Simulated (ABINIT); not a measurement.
# Excitons of TiO2 (Rutile) on ever denser meshes, part 2 of 3

Aim: follow the lowest exciton of TiO2 (Rutile) as the mesh is refined.

ABINIT 10.8.3; LDA and many-body steps on it, plane waves. Known limits of the many-body steps: not at the basis limit; coarse k mesh; bindings not settled in the k mesh.

So far. Step 5 (Excitons): The lowest state lies at 3.142 eV, 0.297 eV under the direct gap. Step 6 (Model screening): The lowest state lies at 3.171 eV, 0.268 eV under the direct gap.

## 7. Empty states on the mesh, 4×4×6 mesh, 36 bands

This step: DFT, LDA, plane waves, norm-conserving pseudopotentials.

Input file run.abi:

```
acell 3*1.0 Angstrom
rprim 
  4.592200000000 0.000000000000 0.000000000000
  0.000000000000 4.592200000000 0.000000000000
  0.000000000000 0.000000000000 2.957400000000
ntypat 2
znucl 22 8
natom 6
typat 1 1 2 2 2 2
xred 
  0.000000000000 0.000000000000 0.000000000000
  0.500000000000 0.500000000000 0.500000000000
  0.304960000000 0.304960000000 0.000000000000
  0.195040000000 0.804960000000 0.500000000000
  0.695040000000 0.695040000000 0.000000000000
  0.804960000000 0.195040000000 0.500000000000
pp_dirpath "pseudos"
pseudos "Ti.upf, O.upf"
ecut 38
ngkpt 4 4 6
nshiftk 1
shiftk 0 0 0
kptopt 1
chksymbreak 0
iscf -2
irdden 1
istwfk *1
nband 36
nbdbuf 4
tolwfr 1e-09
nstep 60
prtvol 0
indata_prefix "in"
outdata_prefix "out"
tmpdata_prefix "tmp"
```

Command:

```
OMP_NUM_THREADS=1 mpirun -n 4 abinit run.abi > log
```

Numbers of over 12 decimals in the logs are rounded to 6 here.

Output:

```text
.Version 10.8.3 of ABINIT. v10.8.2 released Aug 2026.

 Symmetries : space group P4_2/m n m (#136); Bravais tP (primitive tetrag.)
[... echo of the input left out ...]
== DATASET  1 ==================================================================
-   mpi_nproc: 4, omp_nthreads: 1 (-1 if OMP is not activated)

--- !DatasetInfo
iteration_state: {dtset: 1, }
dimensions: {natom: 6, nkpt: 24, mband: 36, nsppol: 1, nspinor: 1, nspden: 1, mpw: 4748, }
cutoff_energies: {ecut:  38.0, pawecutdg:  -1.0, }
[...]
0.05131    0.09788    0.09788    0.11941    0.16686    0.17616    0.17616    0.19299
   0.26046    0.27087    0.28073    0.28421    0.28421    0.35810    0.36264    0.43945
   0.43945    0.47337    0.47859    0.61255
 prteigrs : prtvol=0 or 1, do not print more k-points.

== END DATASET(S) ==============================================================
================================================================================

 -outvars: echo values of variables after computation  --------
            nband          36
             nkpt          24
          spgroup         136
 [... the other variables as echoed above ...]

 Calculation completed.
```

It took 20 s on 4 MPI ranks of Arm Neoverse V2, shared host; peak memory 0.32 GiB; 81 s of CPU time.

Numbers from this step:

```yaml
gap: 1.836 eV
k_of_the_valence_top: 0, 0, 0
k_of_the_conduction_bottom: 0, 0, 0
least_direct_gap: 1.836 eV
k_points_computed: 24
lowest_point_of_the_top_converged_band_above_the_valence_top: 5.065 eV
```

On this mesh the gap is 1.836 eV.

## 8. k mesh (4×4×6)

This step: Bethe-Salpeter equation on LDA with a scissors shift, plane waves, norm-conserving pseudopotentials.

Edit run.abi of step 7 so:

```diff
@@ -24,10 +24,21 @@
 chksymbreak 0
-iscf -2
+istwfk *1
+occopt 1
+irdwfk 1
+optdriver 99
+bs_calctype 1
+mbpt_sciss 1.603 eV
+bs_loband 23
+nband 25
+bs_exchange_term 1
+bs_coulomb_term 21
+bs_coupling 0
+bs_algorithm 1
+bs_freq_mesh 0 6 0.05 eV
+zcut 0.1 eV
+ecuteps 3
+ecutwfn 19
+inclvkb 2
+mdf_epsinf 8.93
 irdden 1
-istwfk *1
-nband 36
-nbdbuf 4
-tolwfr 1e-09
-nstep 60
-prtvol 0
 indata_prefix "in"
```

Output:

```text
.Version 10.8.3 of ABINIT. v10.8.2 released Aug 2026.

 Symmetries : space group P4_2/m n m (#136); Bravais tP (primitive tetrag.)
[... echo of the input left out ...]
== DATASET  1 ==================================================================
-   mpi_nproc: 4, omp_nthreads: 1 (-1 if OMP is not activated)

--- !DatasetInfo
iteration_state: {dtset: 1, }
dimensions: {natom: 6, nkpt: 24, mband: 25, nsppol: 1, nspinor: 1, nspden: 1, mpw: 1680, }
cutoff_energies: {ecut:  19.0, pawecutdg:  -1.0, }
electrons: {nelect:   4.80000000E+01, charge:   0.00000000E+00, occopt:   1.00000000E+00, tsmear:   1.00000000E-02, }

 Exciton: Calculation of dielectric properties by solving the Bethe-Salpeter equation
 in frequency domain and reciprocal space on a transitions basis set.
 Based on a program developed by L. Reining, V. Olevano, F. Sottile,
 S. Albrecht, and G. Onida. Incorporated in ABINIT by M. Giantomassi.

.Using double precision arithmetic ; gwpc =  8

[... cell and pseudopotentials left out ...]
--------------------------------------------------------------------------------

 ==== K-mesh for the wavefunctions ====
 Number of points in the irreducible wedge :    24
[... list of points left out ...]
 Together with 16 symmetry operations and time-reversal symmetry
 yields    96 points in the full Brillouin Zone.

 ==== Q-mesh for the screening function ====
 Number of points in the irreducible wedge :    24
[... list of points left out ...]
 Together with 16 symmetry operations and time-reversal symmetry
 yields    96 points in the full Brillouin Zone.

 vcoul_init : cutoff-mode = AUXILIARY_FUNCTION
 q-points for optical limit:   1
     1)      0.000010    0.000020    0.000030
 setmesh: FFT mesh size selected  =    30x   30x   20
[...]
q = (  0.000000  0.000000  0.889465) [r.l.u.]
 Number of electrons calculated from density =   47.9579; Expected =   48.0000
 average of density, n =  0.113949
 r_s =    1.2796
 omega_plasma =   32.5620 [eV]

. Writing resonant excitonic Hamiltonian on file out_BSR; file size=   0.00 [Gb].
 Direct diagonalization of the resonant excitonic Hamiltonian, Matrix size= 192
. Using LAPACK sequential version.
 Excitonic eigenvalues in eV up to n=   32
   3.18597   3.63806   3.64469   3.66883   3.67448   3.67976   3.73780   3.73847
   3.74262   3.74286   3.74859   3.75241   4.05882   4.06287   4.08001   4.08002
   4.08101   4.08131   4.09202   4.09391   4.12645   4.13181   4.13342   4.13938
   4.13958   4.13965   4.14919   4.15059   4.23654   4.24303   4.24462   4.24510

 First excitonic eigenvalue=    3.19 [eV]
 Last  excitonic eigenvalue=    5.77 [eV]

 GW  direct gap       3.44  0.00 [eV]
 EXC direct gap       3.19  0.00 [eV]
 EXC binding energy   0.25  0.00 [eV]

 Excitonic eigenvalues up to the GW energy gap [eV]
  1 (  3.19  0.00)

 Macroscopic dielectric function:
 omega [eV] <KS_RPA_nlf>  <GW_RPA_nlf>  <BSE>
   0.0000   2.1183   0.0000   1.7314   0.0000   1.7852   0.0000
   0.0500   2.1187   0.0013   1.7315   0.0003   1.7854   0.0004
   0.1000   2.1196   0.0025   1.7317   0.0007   1.7857   0.0008
[...]
0.4000   2.1387   0.0104   1.7369   0.0028   1.7921   0.0035
   0.4500   2.1442   0.0118   1.7384   0.0031   1.7939   0.0039

 Writing KS-RPA macroscopic dielectric function without local fields to file: out_RPA_NLF_MDF
 Writing GW-RPA macroscopic dielectric function without local fields to file: out_GW_NLF_MDF
 Writing EXC Macroscopic dielectric function to file: out_EXC_MDF

== END DATASET(S) ==============================================================
================================================================================

 -outvars: echo values of variables after computation  --------
           etotal      0.0000000000E+00
            nband          25
             nkpt          24
          spgroup         136
 [... the other variables as echoed above ...]

 Calculation completed.
```

Run time: 5.8 s. Hardware: 4 MPI ranks; peak memory 0.58 GiB.

This step gave:

```yaml
direct_gap_of_the_transition_levels: 3.439 eV
transitions_in_the_window: 192
first_strong_exciton_over_a_fiftieth_of_the_strongest_listed: 3.645 eV
lowest_state: 3.186 eV
binding_of_the_lowest_state_below_the_direct_gap: 0.2530 eV
coulomb_term_of_one_mesh_cell: 0.2523 eV
```

The binding is 1.0 times the screened Coulomb term of one mesh cell (0.25 eV), so it is not shown settled.

The lowest state lies at 3.186 eV, 0.253 eV under the direct gap.

Mean over the three Cartesian directions of q; broadening 0.1 eV; transition window only. Limits: finite bands, cutoff and mesh; exciton not shown settled in the k mesh. Table of ε₂ by photon energy; read off at these points:

```csv
photon energy (eV),BSE,no electron-hole interaction,"Kohn-Sham, no shift"
0.00,0,0,0
0.20,0.0017,0.00133,0.00503
0.40,0.00343,0.00277,0.0104
0.60,0.00527,0.00427,0.0164
0.80,0.00727,0.0058,0.0235
1.00,0.0095,0.0075,0.0323
1.20,0.0120,0.00947,0.0440
1.40,0.0150,0.0116,0.0604
1.60,0.0185,0.0142,0.0855
1.80,0.0227,0.0172,0.129
2.00,0.0281,0.0209,0.222
2.20,0.0352,0.0256,0.572
2.40,0.0446,0.0315,1.13
2.60,0.0579,0.0394,1.49
2.80,0.0778,0.0502,5.71
2.90,0.0917,0.0572,6.45
3.00,0.110,0.0658,5.06
3.20,0.169,0.0901,2.91
3.40,0.314,0.132,3.72
3.60,0.968,0.224,1.96
3.80,1.44,0.565,1.31
4.00,3.47,1.14,0.719
4.10,6.31,1.03,0.662
4.20,5.56,1.47,0.362
4.40,3.84,5.66,0.190
4.50,2.77,6.47,0.139
4.60,3.16,5.09,0.105
4.65,3.32,4.39,0.0937
4.80,2.89,2.89,0.0711
5.00,1.48,3.72,0.0530
5.20,0.916,1.98,0.0413
5.40,0.606,1.33,0.0333
5.60,0.251,0.722,0.0274
5.80,0.148,0.370,0.0229
```

The window of bands is narrower than in the first exciton run, so this row is not like for like with it.

## 9. Empty states on the mesh, 6×6×8 mesh, 36 bands

This step: DFT, LDA, plane waves, norm-conserving pseudopotentials.

Edit run.abi of step 8 so:

```diff
@@ -19,3 +19,3 @@
 ecut 38
-ngkpt 4 4 6
+ngkpt 6 6 8
 nshiftk 1
@@ -24,21 +24,10 @@
 chksymbreak 0
+iscf -2
+irdden 1
 istwfk *1
-occopt 1
-irdwfk 1
-optdriver 99
-bs_calctype 1
-mbpt_sciss 1.603 eV
-bs_loband 23
-nband 25
-bs_exchange_term 1
-bs_coulomb_term 21
-bs_coupling 0
-bs_algorithm 1
-bs_freq_mesh 0 6 0.05 eV
-zcut 0.1 eV
-ecuteps 3
-ecutwfn 19
-inclvkb 2
-mdf_epsinf 8.93
-irdden 1
+nband 36
+nbdbuf 4
+tolwfr 1e-09
+nstep 60
+prtvol 0
 indata_prefix "in"
```

Output:

```text
.Version 10.8.3 of ABINIT. v10.8.2 released Aug 2026.

 Symmetries : space group P4_2/m n m (#136); Bravais tP (primitive tetrag.)
[... echo of the input left out ...]
== DATASET  1 ==================================================================
-   mpi_nproc: 4, omp_nthreads: 1 (-1 if OMP is not activated)

--- !DatasetInfo
iteration_state: {dtset: 1, }
dimensions: {natom: 6, nkpt: 50, mband: 36, nsppol: 1, nspinor: 1, nspden: 1, mpw: 4748, }
cutoff_energies: {ecut:  38.0, pawecutdg:  -1.0, }
[...]
0.05131    0.09788    0.09788    0.11941    0.16686    0.17616    0.17616    0.19299
   0.26046    0.27087    0.28073    0.28421    0.28421    0.35810    0.36264    0.43945
   0.43945    0.47337    0.47859    0.61255
 prteigrs : prtvol=0 or 1, do not print more k-points.

== END DATASET(S) ==============================================================
================================================================================

 -outvars: echo values of variables after computation  --------
            nband          36
             nkpt          50
          spgroup         136
 [... the other variables as echoed above ...]

 Calculation completed.
```

The job ended after 42 s (4 MPI ranks; peak memory 0.38 GiB; 2.8 min of CPU time).

This step gave:

```
gap                                                           : 1.836 eV
k of the valence top                                          : 0, 0, 0
k of the conduction bottom                                    : 0, 0, 0
least direct gap                                              : 1.836 eV
k points computed                                             : 50
lowest point of the top converged band, above the valence top : 5.052 eV
```

On this mesh the gap is 1.836 eV.

## 10. k mesh (6×6×8)

This step: Bethe-Salpeter equation on LDA with a scissors shift, plane waves, norm-conserving pseudopotentials.

Edit run.abi of step 9 so:

```diff
@@ -24,10 +24,21 @@
 chksymbreak 0
-iscf -2
+istwfk *1
+occopt 1
+irdwfk 1
+optdriver 99
+bs_calctype 1
+mbpt_sciss 1.603 eV
+bs_loband 23
+nband 25
+bs_exchange_term 1
+bs_coulomb_term 21
+bs_coupling 0
+bs_algorithm 1
+bs_freq_mesh 0 6 0.05 eV
+zcut 0.1 eV
+ecuteps 3
+ecutwfn 19
+inclvkb 2
+mdf_epsinf 8.93
 irdden 1
-istwfk *1
-nband 36
-nbdbuf 4
-tolwfr 1e-09
-nstep 60
-prtvol 0
 indata_prefix "in"
```

Output:

```text
.Version 10.8.3 of ABINIT. v10.8.2 released Aug 2026.

 Symmetries : space group P4_2/m n m (#136); Bravais tP (primitive tetrag.)
[... echo of the input left out ...]
== DATASET  1 ==================================================================
-   mpi_nproc: 4, omp_nthreads: 1 (-1 if OMP is not activated)

--- !DatasetInfo
iteration_state: {dtset: 1, }
dimensions: {natom: 6, nkpt: 50, mband: 25, nsppol: 1, nspinor: 1, nspden: 1, mpw: 1689, }
cutoff_energies: {ecut:  19.0, pawecutdg:  -1.0, }
[...]
Writing KS-RPA macroscopic dielectric function without local fields to file: out_RPA_NLF_MDF
 Writing GW-RPA macroscopic dielectric function without local fields to file: out_GW_NLF_MDF
 Writing EXC Macroscopic dielectric function to file: out_EXC_MDF

== END DATASET(S) ==============================================================
================================================================================

 -outvars: echo values of variables after computation  --------
           etotal      0.0000000000E+00
            nband          25
             nkpt          50
          spgroup         136
 [... the other variables as echoed above ...]

 Calculation completed.
```

The job ended after 16 s (4 MPI ranks; peak memory 1 GiB; 64 s of CPU time).

This step gave:

| Property | Result |
| --- | --- |
| direct gap of the transition levels | 3.439 eV |
| transitions in the window | 576 |
| first strong exciton (over a fiftieth of the strongest listed) | 3.500 eV |
| lowest state | 3.253 eV |
| binding of the lowest state below the direct gap | 0.1858 eV |
| Coulomb term of one mesh cell | 0.1749 eV |

The binding is 1.1 times the screened Coulomb term of one mesh cell (0.17 eV), so it is not shown settled.

The lowest state lies at 3.253 eV, 0.186 eV under the direct gap.

Mean over the three Cartesian directions of q; broadening 0.1 eV; transition window only. Limits: finite bands, cutoff and mesh; exciton not shown settled in the k mesh. ε₂ against photon energy; read off at these points:

```csv
photon energy (eV),BSE,no electron-hole interaction,"Kohn-Sham, no shift"
0.00,0,0,0
0.20,0.0018,0.0015,0.00543
0.40,0.0037,0.003,0.0112
0.60,0.00567,0.00460,0.0176
0.80,0.0078,0.00633,0.0251
1.00,0.0102,0.0082,0.0344
1.20,0.0128,0.0102,0.0465
1.40,0.0159,0.0126,0.0634
1.60,0.0196,0.0154,0.0887
1.80,0.0241,0.0187,0.132
2.00,0.0297,0.0226,0.236
2.20,0.0370,0.0275,0.380
2.40,0.0466,0.0338,0.766
2.60,0.0600,0.0421,2.80
2.80,0.0795,0.0533,4.92
2.90,0.0930,0.0606,6.74
3.00,0.110,0.0694,5.07
3.20,0.165,0.0939,5.16
3.40,0.303,0.136,4.09
3.60,0.543,0.238,2.60
3.80,1.27,0.382,1.09
4.00,4.53,0.759,0.545
4.20,6.62,2.76,0.307
4.40,4.10,4.84,0.171
4.50,3.84,6.75,0.129
4.60,4.53,5.13,0.103
4.80,3.31,5.21,0.0733
5.00,2.13,4.09,0.0557
5.20,0.842,2.63,0.044
5.40,0.438,1.11,0.0357
5.60,0.260,0.551,0.0295
5.80,0.146,0.311,0.0248
```

The window of bands is narrower than in the first exciton run, so this row is not like for like with it.

## 11. Empty states on the mesh, 6×6×10 mesh, 36 bands

This step: DFT, LDA, plane waves, norm-conserving pseudopotentials.

Edit run.abi of step 10 so:

```diff
@@ -19,3 +19,3 @@
 ecut 38
-ngkpt 6 6 8
+ngkpt 6 6 10
 nshiftk 1
@@ -24,21 +24,10 @@
 chksymbreak 0
+iscf -2
+irdden 1
 istwfk *1
-occopt 1
-irdwfk 1
-optdriver 99
-bs_calctype 1
-mbpt_sciss 1.603 eV
-bs_loband 23
-nband 25
-bs_exchange_term 1
-bs_coulomb_term 21
-bs_coupling 0
-bs_algorithm 1
-bs_freq_mesh 0 6 0.05 eV
-zcut 0.1 eV
-ecuteps 3
-ecutwfn 19
-inclvkb 2
-mdf_epsinf 8.93
-irdden 1
+nband 36
+nbdbuf 4
+tolwfr 1e-09
+nstep 60
+prtvol 0
 indata_prefix "in"
```

Output:

```text
.Version 10.8.3 of ABINIT. v10.8.2 released Aug 2026.

 Symmetries : space group P4_2/m n m (#136); Bravais tP (primitive tetrag.)
[... echo of the input left out ...]
== DATASET  1 ==================================================================
-   mpi_nproc: 4, omp_nthreads: 1 (-1 if OMP is not activated)

--- !DatasetInfo
iteration_state: {dtset: 1, }
dimensions: {natom: 6, nkpt: 60, mband: 36, nsppol: 1, nspinor: 1, nspden: 1, mpw: 4748, }
cutoff_energies: {ecut:  38.0, pawecutdg:  -1.0, }
[...]
0.05131    0.09788    0.09788    0.11941    0.16686    0.17616    0.17616    0.19299
   0.26046    0.27087    0.28073    0.28421    0.28421    0.35810    0.36264    0.43945
   0.43945    0.47337    0.47859    0.61255
 prteigrs : prtvol=0 or 1, do not print more k-points.

== END DATASET(S) ==============================================================
================================================================================

 -outvars: echo values of variables after computation  --------
            nband          36
             nkpt          60
          spgroup         136
 [... the other variables as echoed above ...]

 Calculation completed.
```

The job ended after 47 s (4 MPI ranks; peak memory 0.41 GiB; 3.1 min of CPU time).

Numbers from this step:

```yaml
gap: 1.836 eV
k_of_the_valence_top: 0, 0, 0
k_of_the_conduction_bottom: 0, 0, 0
least_direct_gap: 1.836 eV
k_points_computed: 60
lowest_point_of_the_top_converged_band_above_the_valence_top: 5.051 eV
```

On this mesh the gap is 1.836 eV.

## 12. k mesh (6×6×10)

This step: Bethe-Salpeter equation on LDA with a scissors shift, plane waves, norm-conserving pseudopotentials.

Edit run.abi of step 11 so:

```diff
@@ -24,10 +24,21 @@
 chksymbreak 0
-iscf -2
+istwfk *1
+occopt 1
+irdwfk 1
+optdriver 99
+bs_calctype 1
+mbpt_sciss 1.603 eV
+bs_loband 23
+nband 25
+bs_exchange_term 1
+bs_coulomb_term 21
+bs_coupling 0
+bs_algorithm 1
+bs_freq_mesh 0 6 0.05 eV
+zcut 0.1 eV
+ecuteps 3
+ecutwfn 19
+inclvkb 2
+mdf_epsinf 8.93
 irdden 1
-istwfk *1
-nband 36
-nbdbuf 4
-tolwfr 1e-09
-nstep 60
-prtvol 0
 indata_prefix "in"
```

Output:

```text
.Version 10.8.3 of ABINIT. v10.8.2 released Aug 2026.

 Symmetries : space group P4_2/m n m (#136); Bravais tP (primitive tetrag.)
[... echo of the input left out ...]
== DATASET  1 ==================================================================
-   mpi_nproc: 4, omp_nthreads: 1 (-1 if OMP is not activated)

--- !DatasetInfo
iteration_state: {dtset: 1, }
dimensions: {natom: 6, nkpt: 60, mband: 25, nsppol: 1, nspinor: 1, nspden: 1, mpw: 1689, }
cutoff_energies: {ecut:  19.0, pawecutdg:  -1.0, }
[...]
Writing KS-RPA macroscopic dielectric function without local fields to file: out_RPA_NLF_MDF
 Writing GW-RPA macroscopic dielectric function without local fields to file: out_GW_NLF_MDF
 Writing EXC Macroscopic dielectric function to file: out_EXC_MDF

== END DATASET(S) ==============================================================
================================================================================

 -outvars: echo values of variables after computation  --------
           etotal      0.0000000000E+00
            nband          25
             nkpt          60
          spgroup         136
 [... the other variables as echoed above ...]

 Calculation completed.
```

The job ended after 22 s (4 MPI ranks; peak memory 1.2 GiB; 87 s of CPU time).

This step gave:

| Quantity | Value |
| --- | --- |
| direct gap of the transition levels | 3.439 eV |
| transitions in the window | 720 |
| first strong exciton (over a fiftieth of the strongest listed) | 3.512 eV |
| lowest state | 3.265 eV |
| binding of the lowest state below the direct gap | 0.1741 eV |
| Coulomb term of one mesh cell | 0.1624 eV |

The binding is 1.1 times the screened Coulomb term of one mesh cell (0.16 eV), so it is not shown settled.

The lowest state lies at 3.265 eV, 0.174 eV under the direct gap.

The window of bands is narrower than in the first exciton run, so this row is not like for like with it.

## 13. Empty states on the mesh, 8×8×12 mesh, 36 bands

This step: DFT, LDA, plane waves, norm-conserving pseudopotentials.

Edit run.abi of step 12 so:

```diff
@@ -19,3 +19,3 @@
 ecut 38
-ngkpt 6 6 10
+ngkpt 8 8 12
 nshiftk 1
@@ -24,21 +24,10 @@
 chksymbreak 0
+iscf -2
+irdden 1
 istwfk *1
-occopt 1
-irdwfk 1
-optdriver 99
-bs_calctype 1
-mbpt_sciss 1.603 eV
-bs_loband 23
-nband 25
-bs_exchange_term 1
-bs_coulomb_term 21
-bs_coupling 0
-bs_algorithm 1
-bs_freq_mesh 0 6 0.05 eV
-zcut 0.1 eV
-ecuteps 3
-ecutwfn 19
-inclvkb 2
-mdf_epsinf 8.93
-irdden 1
+nband 36
+nbdbuf 4
+tolwfr 1e-09
+nstep 60
+prtvol 0
 indata_prefix "in"
```

Output:

```text
.Version 10.8.3 of ABINIT. v10.8.2 released Aug 2026.

 Symmetries : space group P4_2/m n m (#136); Bravais tP (primitive tetrag.)
[... echo of the input left out ...]
== DATASET  1 ==================================================================
-   mpi_nproc: 4, omp_nthreads: 1 (-1 if OMP is not activated)

--- !DatasetInfo
iteration_state: {dtset: 1, }
dimensions: {natom: 6, nkpt: 105, mband: 36, nsppol: 1, nspinor: 1, nspden: 1, mpw: 4748, }
cutoff_energies: {ecut:  38.0, pawecutdg:  -1.0, }
[...]
0.05131    0.09788    0.09788    0.11941    0.16686    0.17616    0.17616    0.19299
   0.26046    0.27087    0.28073    0.28421    0.28421    0.35810    0.36264    0.43945
   0.43945    0.47337    0.47859    0.61255
 prteigrs : prtvol=0 or 1, do not print more k-points.

== END DATASET(S) ==============================================================
================================================================================

 -outvars: echo values of variables after computation  --------
            nband          36
             nkpt         105
          spgroup         136
 [... the other variables as echoed above ...]

 Calculation completed.
```

Run time: 85 s. Hardware: 4 MPI ranks; peak memory 0.53 GiB; 5.6 min of CPU time.

Numbers from this step:

| Property | Result |
| --- | --- |
| gap | 1.836 eV |
| k of the valence top | 0, 0, 0 |
| k of the conduction bottom | 0, 0, 0 |
| least direct gap | 1.836 eV |
| k points computed | 105 |
| lowest point of the top converged band, above the valence top | 5.053 eV |

On this mesh the gap is 1.836 eV.

(Part 2 of 3 ends here.)

[Paths, hosts, dates, memory and timing lines, banners, echoed tables and standing remarks are left out of the program output.]

[Logs are printed without paths, hosts, clocks, repeated set-up lines and the standing remarks that a program may print on its own settings, such as how far it seeks lower states.]

[Runs of the session that timed out or met a known fault of the program may be left out.]

[Hosts, paths, dates, database ids (printed as entryN), source tags and the programs' standing remarks are cut or masked in the printed files.]

[G0W0 gaps are taken among the corrected bands and points alone; a level outside them can change the order at an edge.]

[Where the unnamed code stands beside ABINIT at settings called matched, ABINIT's density can come from a denser mesh and the files from another edition; pairs whose starting gaps differed by over 0.03 eV were left out, so agreement reads better than it is.]
